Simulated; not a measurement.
The compound is CsNdS2 (R-3m).

It takes space group R-3m (No. 166, trigonal). The conventional cell has a = 4.232 Å, b = 4.232 Å, c = 24.343 Å, α = 90.00°, β = 90.00°, γ = 120.00°. Nearest to Cs lie 6 S at 3.52 Å. Nearest to Nd lie 6 S at 2.88 Å. Nearest to S lie 3 Nd at 2.88 Å and 3 Cs at 3.52 Å. Farther neighbours and most contacts between anions are not listed.

```yaml
crystal:
  lattice:
    - [-6.67978, -3.68724, 3.68724]
    - [-3.68724, -6.67978, 3.68724]
    - [-3.68724, -3.68724, 6.67978]
  atoms:
    - { symbol: Cs, position: [0.00000, 0.00000, 0.00000] }
    - { symbol: Nd, position: [0.50000, 0.50000, 0.50000] }
    - { symbol: S, position: [0.77103, 0.77103, 0.77103] }
    - { symbol: S, position: [0.22897, 0.22897, 0.22897] }
```

The cell and positions are those that the Materials Project relaxed with its own functionals (PBE, PBE+U or r2SCAN), kept fixed. Spin-orbit coupling is left out unless a run names it. PAW set soft_2, made with PBE.

A constrained-RPA run (non-magnetic LDA; Nd f, bands v2 to c5, 4×4×4 mesh, medium accuracy) builds 7 functions on bands 0.50 eV wide, with 3.0 electrons in the window. The bare on-site interaction is 24.7 eV and the bare J 0.66 eV.

Question: What U and J survive the screening?

On the Nd f shell, U = 4.30 eV (17 % of the bare value), U′ = 3.24 eV, J = 0.51 eV.

The parent state is non-magnetic and the interaction static (zero frequency); U depends on the window and the orbitals, so it belongs to this model alone.

The run (SCF and constrained RPA, LDA, CsNdS2, 4 atoms, k-mesh 8×8×8, cutoff 420 eV, screening k-mesh 4×4×4) took 15 min on 4 threads of Arm Neoverse V1, shared host.

[Paths, hosts, dates, memory and timing lines, banners, echoed tables and standing remarks are left out of the program output.]

[Logs are printed without paths, hosts, clocks, repeated set-up lines and the standing remarks that a program may print on its own settings, such as how far it seeks lower states.]

[Runs of the session that timed out or met a known fault of the program may be left out.]

[Hosts, paths, dates, database ids (printed as entryN), source tags and the programs' standing remarks are cut or masked in the printed files.]
